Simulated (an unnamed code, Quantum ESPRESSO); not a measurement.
# BeSe (F-43m): converging a phonon run, part 3 of 5

Wanted: convergence of the phonon frequencies of BeSe (F-43m).

Quantum ESPRESSO 7.5; DFT PBE, scalar-relativistic, plane waves, JTH PAW pseudopotentials.

So far. Step 6 (Modes with the sum rule): The rule also moves an optical mode by 14.5 cm⁻¹. Step 7 (The LO-TO splitting (1 0 0)): The field moves one mode, from 496 to 564 cm⁻¹; the others stay. The relaxed cell has a = 5.177 Å (conventional setting).

The database entry behind the starting cell differs from later determinations by our own check (about 1.3 % short), so it need not match the best structure at ambient conditions.

**11. Zone-centre response, k mesh 3×3×3**

It starts from a fresh copy of the ground state of step 10.

ph.in reads:

```
phonons
 &inputph
    prefix='x',
    outdir='./tmp',
    fildyn='s.dyn',
    tr2_ph=1.0d-18,
    epsil=.true.,
 /
0.000000000 0.000000000 0.000000000
```

On the command line:

```sh
$ OMP_NUM_THREADS=1 mpirun -n 2 ph.x -nk 2 -in ph.in > ph.out
```

Output:

```text
[banners, grids, parts of the stress and lines that vanish by symmetry left out]
[banner, memory and clock lines left out]
Program PHONON v.7.5

[...]
Exchange-correlation= PBE
                           (   1   4   3   4   0   0   0)
[...]
kinetic-energy cut-off    =      50.0000  Ry
     charge density cut-off    =     250.0000  Ry
     convergence threshold     =      1.0E-18
[...]
Exchange-correlation= PBE
                           (   1   4   3   4   0   0   0)
[...]
q = (   0.0000000   0.0000000   0.0000000 )
     25 Sym.Ops. (with q -> -q+G )
     G cutoff =  303.0417  (  15593 G-vectors)     FFT grid: ( 36, 36, 36)
     G cutoff =  242.4334  (  11191 G-vectors)  smooth grid: ( 32, 32, 32)
     number of k points=     4
[...]
Mode symmetry, T_d (-43m)  point group:
[...]
Dielectric constant
[...]
End of electric fields calculation
          Dielectric constant in cartesian axis
[...]
Ey  (       -0.00000        1.48991        0.00000 )
      Ez  (       -0.00000        0.00000        1.48991 )
           atom    2  Se    Mean Z*:       -3.12670
      Ex  (       -3.12670       -0.00000       -0.00000 )
      Ey  (        0.00000       -3.12670        0.00000 )
      Ez  (       -0.00000       -0.00000       -3.12670 )
          Effective charges Sum: Mean:       -1.63679
[...]
Effective charges (d Force / dE) in cartesian axis with asr applied:
           atom    1  Be    Mean Z*:        2.30831
[...]
atom    2  Se    Mean Z*:       -2.30831
[...]
q = (    0.000000000   0.000000000   0.000000000 )
[...]
freq (    1) =      -1.436774 [THz] =     -47.925614 [cm-1]
     freq (    2) =      -1.436774 [THz] =     -47.925614 [cm-1]
     freq (    3) =      -1.436774 [THz] =     -47.925614 [cm-1]
     freq (    4) =      14.474159 [THz] =     482.805982 [cm-1]
     freq (    5) =      14.474159 [THz] =     482.805982 [cm-1]
     freq (    6) =      14.474159 [THz] =     482.805982 [cm-1]
[...]
Mode symmetry, T_d (-43m)  point group:
     freq (   1-   3) =        -47.9  [cm-1]   --> T_2  G_15 P_4   I+R
     freq (   4-   6) =        482.8  [cm-1]   --> T_2  G_15 P_4   I+R
```

**12. Ground state, k mesh 4×4×4**

scf.in reads:

```
 &control
    calculation='scf',
    prefix='x',
    outdir='./tmp',
    pseudo_dir='./pseudo',
    tprnfor=.true.,
    tstress=.true.,
 /
 &system
    ibrav=0,
    nat=2,
    ntyp=2,
    ecutwfc=50.0,
    ecutrho=250.0,
    occupations='fixed',
    nbnd=7,
 /
 &electrons
    conv_thr=1.0d-12,
    mixing_beta=0.7,
    electron_maxstep=100,
 /
ATOMIC_SPECIES
 Be      9.0122  Be.upf
 Se     78.9710  Se.upf
CELL_PARAMETERS angstrom
    -2.588494363    0.000000000    2.588494363
     0.000000000    2.588494363    2.588494363
    -2.588494363    2.588494363    0.000000000
ATOMIC_POSITIONS crystal
 Be     0.000000000   0.000000000   0.000000000
 Se     0.250000000   0.250000000   0.250000000
K_POINTS automatic
 4 4 4 0 0 0
```

On the command line:

```sh
$ OMP_NUM_THREADS=1 mpirun -n 2 pw.x -nk 2 -in scf.in > scf.out
```

Output:

```text
[banners, grids, parts of the stress and lines that vanish by symmetry left out]
[banner, memory and clock lines left out]
Program PWSCF v.7.5

[...]
kinetic-energy cutoff     =      50.0000  Ry
     charge density cutoff     =     250.0000  Ry
     scf convergence threshold =      1.0E-12
[...]
Exchange-correlation= SLA PW PBX PBC
                           (   1   4   3   4   0   0   0)
[...]
24 Sym. Ops. (no inversion) found
[...]
number of k points=     8
[...]
End of self-consistent calculation
[...]
highest occupied, lowest unoccupied level (ev):     5.3726    8.0164
!    total energy              =    -218.97793798 Ry
[...]
convergence has been achieved in  10 iterations
[...]
atom    1 type  1   force =     0.00000000   -0.00000000    0.00000000
     atom    2 type  2   force =    -0.00000000    0.00000000   -0.00000000
     Total force =     0.000000     Total SCF correction =     0.000000
[...]
total   stress  (Ry/bohr**3)                   (kbar)     P=        4.33
[...]
XML data file, charge density, pseudopotentials, collected wavefunctions
```

**13. Linear response at Γ, k mesh 4×4×4**

It starts from a fresh copy of the ground state of step 12.

ph.in is that of step 11.

On the command line:

```sh
$ OMP_NUM_THREADS=1 mpirun -n 2 ph.x -nk 2 -in ph.in > ph.out
```

Output:

```text
[banners, grids, parts of the stress and lines that vanish by symmetry left out]
[banner, memory and clock lines left out]
Program PHONON v.7.5

[...]
Exchange-correlation= PBE
                           (   1   4   3   4   0   0   0)
[...]
kinetic-energy cut-off    =      50.0000  Ry
     charge density cut-off    =     250.0000  Ry
     convergence threshold     =      1.0E-18
[...]
Exchange-correlation= PBE
                           (   1   4   3   4   0   0   0)
[...]
q = (   0.0000000   0.0000000   0.0000000 )
     25 Sym.Ops. (with q -> -q+G )
     G cutoff =  303.0417  (  15593 G-vectors)     FFT grid: ( 36, 36, 36)
     G cutoff =  242.4334  (  11191 G-vectors)  smooth grid: ( 32, 32, 32)
     number of k points=     8
[...]
Mode symmetry, T_d (-43m)  point group:
[...]
Dielectric constant
[...]
End of electric fields calculation
          Dielectric constant in cartesian axis
[...]
Ey  (       -0.00000        1.53331        0.00000 )
      Ez  (       -0.00000        0.00000        1.53331 )
           atom    2  Se    Mean Z*:       -2.15567
      Ex  (       -2.15567        0.00000        0.00000 )
      Ey  (        0.00000       -2.15567       -0.00000 )
      Ez  (       -0.00000       -0.00000       -2.15567 )
          Effective charges Sum: Mean:       -0.62237
[...]
Effective charges (d Force / dE) in cartesian axis with asr applied:
           atom    1  Be    Mean Z*:        1.84449
[...]
atom    2  Se    Mean Z*:       -1.84449
[...]
q = (    0.000000000   0.000000000   0.000000000 )
[...]
freq (    1) =      -1.386326 [THz] =     -46.242863 [cm-1]
     freq (    2) =      -1.386326 [THz] =     -46.242863 [cm-1]
     freq (    3) =      -1.386326 [THz] =     -46.242863 [cm-1]
     freq (    4) =      14.465880 [THz] =     482.529808 [cm-1]
     freq (    5) =      14.465880 [THz] =     482.529808 [cm-1]
     freq (    6) =      14.465880 [THz] =     482.529808 [cm-1]
[...]
Mode symmetry, T_d (-43m)  point group:
     freq (   1-   3) =        -46.2  [cm-1]   --> T_2  G_15 P_4   I+R
     freq (   4-   6) =        482.5  [cm-1]   --> T_2  G_15 P_4   I+R
```

**14. Ground state, k mesh 6×6×6**

scf.in: that of step 12 with these lines changed.

```diff
@@ -33,2 +33,2 @@
 K_POINTS automatic
- 4 4 4 0 0 0
+ 6 6 6 0 0 0
```

On the command line:

```sh
$ OMP_NUM_THREADS=1 mpirun -n 2 pw.x -nk 2 -in scf.in > scf.out
```

Output:

```text
[banners, grids, parts of the stress and lines that vanish by symmetry left out]
[banner, memory and clock lines left out]
Program PWSCF v.7.5

[...]
kinetic-energy cutoff     =      50.0000  Ry
     charge density cutoff     =     250.0000  Ry
     scf convergence threshold =      1.0E-12
[...]
Exchange-correlation= SLA PW PBX PBC
                           (   1   4   3   4   0   0   0)
[...]
24 Sym. Ops. (no inversion) found
[...]
number of k points=    16
[...]
c_bands:  1 eigenvalues not converged
[...]
End of self-consistent calculation
[...]
highest occupied, lowest unoccupied level (ev):     5.3508    8.0068
!    total energy              =    -218.98225959 Ry
[...]
convergence has been achieved in   9 iterations
[...]
atom    1 type  1   force =     0.00000000    0.00000000   -0.00000000
     atom    2 type  2   force =    -0.00000000   -0.00000000    0.00000000
     Total force =     0.000000     Total SCF correction =     0.000000
[...]
total   stress  (Ry/bohr**3)                   (kbar)     P=       -0.17
[...]
XML data file, charge density, pseudopotentials, collected wavefunctions
```

**15. Zone-centre response, k mesh 6×6×6**

It starts from a fresh copy of the ground state of step 14.

ph.in is that of step 13.

On the command line:

```sh
$ OMP_NUM_THREADS=1 mpirun -n 2 ph.x -nk 2 -in ph.in > ph.out
```

Output:

```text
[banners, grids, parts of the stress and lines that vanish by symmetry left out]
[banner, memory and clock lines left out]
Program PHONON v.7.5

[...]
Exchange-correlation= PBE
                           (   1   4   3   4   0   0   0)
[...]
kinetic-energy cut-off    =      50.0000  Ry
     charge density cut-off    =     250.0000  Ry
     convergence threshold     =      1.0E-18
[...]
Exchange-correlation= PBE
                           (   1   4   3   4   0   0   0)
[...]
q = (   0.0000000   0.0000000   0.0000000 )
     25 Sym.Ops. (with q -> -q+G )
     G cutoff =  303.0417  (  15593 G-vectors)     FFT grid: ( 36, 36, 36)
     G cutoff =  242.4334  (  11191 G-vectors)  smooth grid: ( 32, 32, 32)
     number of k points=    16
[...]
Mode symmetry, T_d (-43m)  point group:
[...]
Dielectric constant
[...]
End of electric fields calculation
          Dielectric constant in cartesian axis
[...]
Ey  (        0.00000        1.55932        0.00000 )
      Ez  (       -0.00000        0.00000        1.55932 )
           atom    2  Se    Mean Z*:       -1.66276
      Ex  (       -1.66276        0.00000       -0.00000 )
      Ey  (        0.00000       -1.66276        0.00000 )
      Ez  (        0.00000        0.00000       -1.66276 )
          Effective charges Sum: Mean:       -0.10344
[...]
Effective charges (d Force / dE) in cartesian axis with asr applied:
           atom    1  Be    Mean Z*:        1.61104
[...]
atom    2  Se    Mean Z*:       -1.61104
[...]
q = (    0.000000000   0.000000000   0.000000000 )
[...]
freq (    1) =      -1.366316 [THz] =     -45.575394 [cm-1]
     freq (    2) =      -1.366316 [THz] =     -45.575394 [cm-1]
     freq (    3) =      -1.366316 [THz] =     -45.575394 [cm-1]
     freq (    4) =      14.453330 [THz] =     482.111180 [cm-1]
     freq (    5) =      14.453330 [THz] =     482.111180 [cm-1]
     freq (    6) =      14.453330 [THz] =     482.111180 [cm-1]
[...]
Mode symmetry, T_d (-43m)  point group:
     freq (   1-   3) =        -45.6  [cm-1]   --> T_2  G_15 P_4   I+R
     freq (   4-   6) =        482.1  [cm-1]   --> T_2  G_15 P_4   I+R
```

**16. Linear response at Γ, k mesh 8×8×8**

It starts from a fresh copy of the ground state of step 4.

ph.in is that of step 15.

Output:

```text
[banners, grids, parts of the stress and lines that vanish by symmetry left out]
[banner, memory and clock lines left out]
Program PHONON v.7.5

[...]
Exchange-correlation= PBE
                           (   1   4   3   4   0   0   0)
[...]
kinetic-energy cut-off    =      50.0000  Ry
     charge density cut-off    =     250.0000  Ry
     convergence threshold     =      1.0E-18
[...]
Exchange-correlation= PBE
                           (   1   4   3   4   0   0   0)
[...]
q = (   0.0000000   0.0000000   0.0000000 )
     25 Sym.Ops. (with q -> -q+G )
     G cutoff =  303.0417  (  15593 G-vectors)     FFT grid: ( 36, 36, 36)
     G cutoff =  242.4334  (  11191 G-vectors)  smooth grid: ( 32, 32, 32)
     number of k points=    29
[...]
Mode symmetry, T_d (-43m)  point group:
[...]
Dielectric constant
[...]
End of electric fields calculation
          Dielectric constant in cartesian axis
[...]
Ey  (       -0.00000        1.56283       -0.00000 )
      Ez  (        0.00000        0.00000        1.56283 )
           atom    2  Se    Mean Z*:       -1.59001
      Ex  (       -1.59001       -0.00000       -0.00000 )
      Ey  (       -0.00000       -1.59001       -0.00000 )
      Ez  (       -0.00000       -0.00000       -1.59001 )
          Effective charges Sum: Mean:       -0.02718
[...]
Effective charges (d Force / dE) in cartesian axis with asr applied:
           atom    1  Be    Mean Z*:        1.57642
[...]
atom    2  Se    Mean Z*:       -1.57642
[...]
q = (    0.000000000   0.000000000   0.000000000 )
[...]
freq (    1) =      -1.364300 [THz] =     -45.508141 [cm-1]
     freq (    2) =      -1.364300 [THz] =     -45.508141 [cm-1]
     freq (    3) =      -1.364300 [THz] =     -45.508141 [cm-1]
     freq (    4) =      14.450567 [THz] =     482.019031 [cm-1]
     freq (    5) =      14.450567 [THz] =     482.019031 [cm-1]
     freq (    6) =      14.450567 [THz] =     482.019031 [cm-1]
[...]
Mode symmetry, T_d (-43m)  point group:
     freq (   1-   3) =        -45.5  [cm-1]   --> T_2  G_15 P_4   I+R
     freq (   4-   6) =        482.0  [cm-1]   --> T_2  G_15 P_4   I+R
```

The highest optical mode without the LO-TO term lies at 482.0 cm⁻¹, -0.1 from the run before.

**17. Self-consistent run for the response, k mesh 12×12×12**

scf.in: that of step 14 with these lines changed.

```diff
@@ -33,2 +33,2 @@
 K_POINTS automatic
- 6 6 6 0 0 0
+ 12 12 12 0 0 0
```

On the command line:

```sh
$ OMP_NUM_THREADS=1 mpirun -n 2 pw.x -nk 2 -in scf.in > scf.out
```

Output:

```text
[banners, grids, parts of the stress and lines that vanish by symmetry left out]
[banner, memory and clock lines left out]
Program PWSCF v.7.5

[...]
kinetic-energy cutoff     =      50.0000  Ry
     charge density cutoff     =     250.0000  Ry
     scf convergence threshold =      1.0E-12
[...]
Exchange-correlation= SLA PW PBX PBC
                           (   1   4   3   4   0   0   0)
[...]
24 Sym. Ops. (no inversion) found
[...]
number of k points=    72
[...]
End of self-consistent calculation
[...]
highest occupied, lowest unoccupied level (ev):     5.3482    8.0057
!    total energy              =    -218.98257229 Ry
[...]
convergence has been achieved in   9 iterations
[...]
atom    1 type  1   force =    -0.00000000   -0.00000000    0.00000000
     atom    2 type  2   force =     0.00000000   -0.00000000    0.00000000
     Total force =     0.000000     Total SCF correction =     0.000000
[...]
total   stress  (Ry/bohr**3)                   (kbar)     P=       -0.58
[...]
XML data file, charge density, pseudopotentials, collected wavefunctions
```

**18. Linear response at Γ, k mesh 12×12×12**

It starts from a fresh copy of the ground state of step 17.

ph.in is that of step 16.

On the command line:

```sh
$ OMP_NUM_THREADS=1 mpirun -n 2 ph.x -nk 2 -in ph.in > ph.out
```

Output:

```text
[banners, grids, parts of the stress and lines that vanish by symmetry left out]
[banner, memory and clock lines left out]
Program PHONON v.7.5

[...]
Exchange-correlation= PBE
                           (   1   4   3   4   0   0   0)
[...]
kinetic-energy cut-off    =      50.0000  Ry
     charge density cut-off    =     250.0000  Ry
     convergence threshold     =      1.0E-18
[...]
Exchange-correlation= PBE
                           (   1   4   3   4   0   0   0)
[...]
q = (   0.0000000   0.0000000   0.0000000 )
     25 Sym.Ops. (with q -> -q+G )
     G cutoff =  303.0417  (  15593 G-vectors)     FFT grid: ( 36, 36, 36)
     G cutoff =  242.4334  (  11191 G-vectors)  smooth grid: ( 32, 32, 32)
     number of k points=    72
[...]
Mode symmetry, T_d (-43m)  point group:
[...]
Dielectric constant
[...]
End of electric fields calculation
          Dielectric constant in cartesian axis
[...]
Ey  (       -0.00000        1.56327       -0.00000 )
      Ez  (        0.00000       -0.00000        1.56327 )
           atom    2  Se    Mean Z*:       -1.57722
      Ex  (       -1.57722        0.00000        0.00000 )
      Ey  (       -0.00000       -1.57722        0.00000 )
      Ez  (        0.00000        0.00000       -1.57722 )
          Effective charges Sum: Mean:       -0.01394
[...]
Effective charges (d Force / dE) in cartesian axis with asr applied:
           atom    1  Be    Mean Z*:        1.57025
[...]
atom    2  Se    Mean Z*:       -1.57025
[...]
q = (    0.000000000   0.000000000   0.000000000 )
[...]
freq (    1) =      -1.363949 [THz] =     -45.496430 [cm-1]
     freq (    2) =      -1.363949 [THz] =     -45.496430 [cm-1]
     freq (    3) =      -1.363949 [THz] =     -45.496430 [cm-1]
     freq (    4) =      14.449925 [THz] =     481.997605 [cm-1]
     freq (    5) =      14.449925 [THz] =     481.997605 [cm-1]
     freq (    6) =      14.449925 [THz] =     481.997605 [cm-1]
[...]
Mode symmetry, T_d (-43m)  point group:
     freq (   1-   3) =        -45.5  [cm-1]   --> T_2  G_15 P_4   I+R
     freq (   4-   6) =        482.0  [cm-1]   --> T_2  G_15 P_4   I+R
```

The highest optical mode without the LO-TO term lies at 482.0 cm⁻¹, -0.0 from the run before.

**19. The series together: k divisions**

No sum rule. Series, by row:

```csv
k divisions (longest),mode 1 (cm⁻¹),mode 2 (cm⁻¹),mode 3 (cm⁻¹),mode 4 (cm⁻¹),mode 5 (cm⁻¹),mode 6 (cm⁻¹),mean ε∞,pressure (GPa)
2,-54.46,-54.46,-54.46,479.5,479.5,479.5,15.06,9.31
3,-47.93,-47.93,-47.93,482.8,482.8,482.8,9.378,1.85
4,-46.24,-46.24,-46.24,482.5,482.5,482.5,7.476,0.43
6,-45.58,-45.58,-45.58,482.1,482.1,482.1,6.324,-0.02
8,-45.51,-45.51,-45.51,482,482,482,6.103,-0.05
12,-45.5,-45.5,-45.5,482,482,482,6.052,-0.06
```

Shifts of the modes along the series. The frequency less that of the tightest run, optical mode 1 by k divisions:

```csv
k divisions,"frequency less that of the tightest run, optical mode 1 (cm⁻¹)"
2.00,-2.51
3.00,0.81
4.00,0.53
6.00,0.11
8.00,0.02
12.00,0
```

The optical modes lie up to 2.5 cm⁻¹ from the reference run of the series, and 0.02 cm⁻¹ in the run next to it. These are the frequencies of ph.x before the sum rule.

**20. Self-consistent run for the response, conv_thr 0.0001 Ry**

scf.in: that of step 17 with these lines changed.

```diff
@@ -18,3 +18,3 @@
  &electrons
-    conv_thr=1.0d-12,
+    conv_thr=1.0d-04,
     mixing_beta=0.7,
@@ -33,2 +33,2 @@
 K_POINTS automatic
- 12 12 12 0 0 0
+ 8 8 8 0 0 0
```

On the command line:

```sh
$ OMP_NUM_THREADS=1 mpirun -n 2 pw.x -nk 2 -in scf.in > scf.out
```

Output:

```text
[banners, grids, parts of the stress and lines that vanish by symmetry left out]
[banner, memory and clock lines left out]
Program PWSCF v.7.5

[...]
kinetic-energy cutoff     =      50.0000  Ry
     charge density cutoff     =     250.0000  Ry
     scf convergence threshold =      1.0E-04
[...]
Exchange-correlation= SLA PW PBX PBC
                           (   1   4   3   4   0   0   0)
[...]
24 Sym. Ops. (no inversion) found
[...]
number of k points=    29
[...]
End of self-consistent calculation
[...]
highest occupied, lowest unoccupied level (ev):     5.3310    7.9888
!    total energy              =    -218.98253389 Ry
[...]
convergence has been achieved in   3 iterations
[...]
atom    1 type  1   force =     0.00000000   -0.00000000   -0.00000000
     atom    2 type  2   force =    -0.00000000    0.00000000   -0.00000000
     Total force =     0.000000     Total SCF correction =     0.000000
[...]
total   stress  (Ry/bohr**3)                   (kbar)     P=       -2.85
[...]
XML data file, charge density, pseudopotentials, collected wavefunctions
```

**21. Linear response at Γ, conv_thr 0.0001 Ry**

A loose ground state leaves noise in the wavefunctions that the response inherits.

It starts from a fresh copy of the ground state of step 20.

ph.in is that of step 18.

On the command line:

```sh
$ OMP_NUM_THREADS=1 mpirun -n 2 ph.x -nk 2 -in ph.in > ph.out
```

Output:

```text
[banners, grids, parts of the stress and lines that vanish by symmetry left out]
[banner, memory and clock lines left out]
Program PHONON v.7.5

[...]
Exchange-correlation= PBE
                           (   1   4   3   4   0   0   0)
[...]
kinetic-energy cut-off    =      50.0000  Ry
     charge density cut-off    =     250.0000  Ry
     convergence threshold     =      1.0E-18
[...]
Exchange-correlation= PBE
                           (   1   4   3   4   0   0   0)
[...]
q = (   0.0000000   0.0000000   0.0000000 )
     25 Sym.Ops. (with q -> -q+G )
     G cutoff =  303.0417  (  15593 G-vectors)     FFT grid: ( 36, 36, 36)
     G cutoff =  242.4334  (  11191 G-vectors)  smooth grid: ( 32, 32, 32)
     number of k points=    29
[...]
Mode symmetry, T_d (-43m)  point group:
[...]
Dielectric constant
[...]
End of electric fields calculation
          Dielectric constant in cartesian axis
[...]
Ey  (       -0.00000        1.56225        0.00000 )
      Ez  (       -0.00000        0.00000        1.56225 )
           atom    2  Se    Mean Z*:       -1.56365
      Ex  (       -1.56365        0.00000       -0.00000 )
      Ey  (        0.00000       -1.56365        0.00000 )
      Ez  (       -0.00000        0.00000       -1.56365 )
          Effective charges Sum: Mean:       -0.00140
[...]
Effective charges (d Force / dE) in cartesian axis with asr applied:
           atom    1  Be    Mean Z*:        1.56295
[...]
atom    2  Se    Mean Z*:       -1.56295
[...]
q = (    0.000000000   0.000000000   0.000000000 )
[...]
freq (    1) =      -3.191229 [THz] =    -106.447946 [cm-1]
     freq (    2) =      -3.191229 [THz] =    -106.447946 [cm-1]
     freq (    3) =      -3.191229 [THz] =    -106.447946 [cm-1]
     freq (    4) =      12.517218 [THz] =     417.529443 [cm-1]
     freq (    5) =      12.517218 [THz] =     417.529443 [cm-1]
     freq (    6) =      12.517218 [THz] =     417.529443 [cm-1]
[...]
Mode symmetry, T_d (-43m)  point group:
     freq (   1-   3) =       -106.4  [cm-1]   --> T_2  G_15 P_4   I+R
     freq (   4-   6) =        417.5  [cm-1]   --> T_2  G_15 P_4   I+R
```

(Part 3 of 5 ends here.)

[Host names and launcher messages were left out of these logs when they were recorded.]

[Logs are printed without paths, hosts, clocks, repeated set-up lines and the standing remarks that a program may print on its own settings, such as how far it seeks lower states.]

[Hosts, paths, dates, database ids (printed as entryN), source tags and the programs' standing remarks are cut or masked in the printed files.]
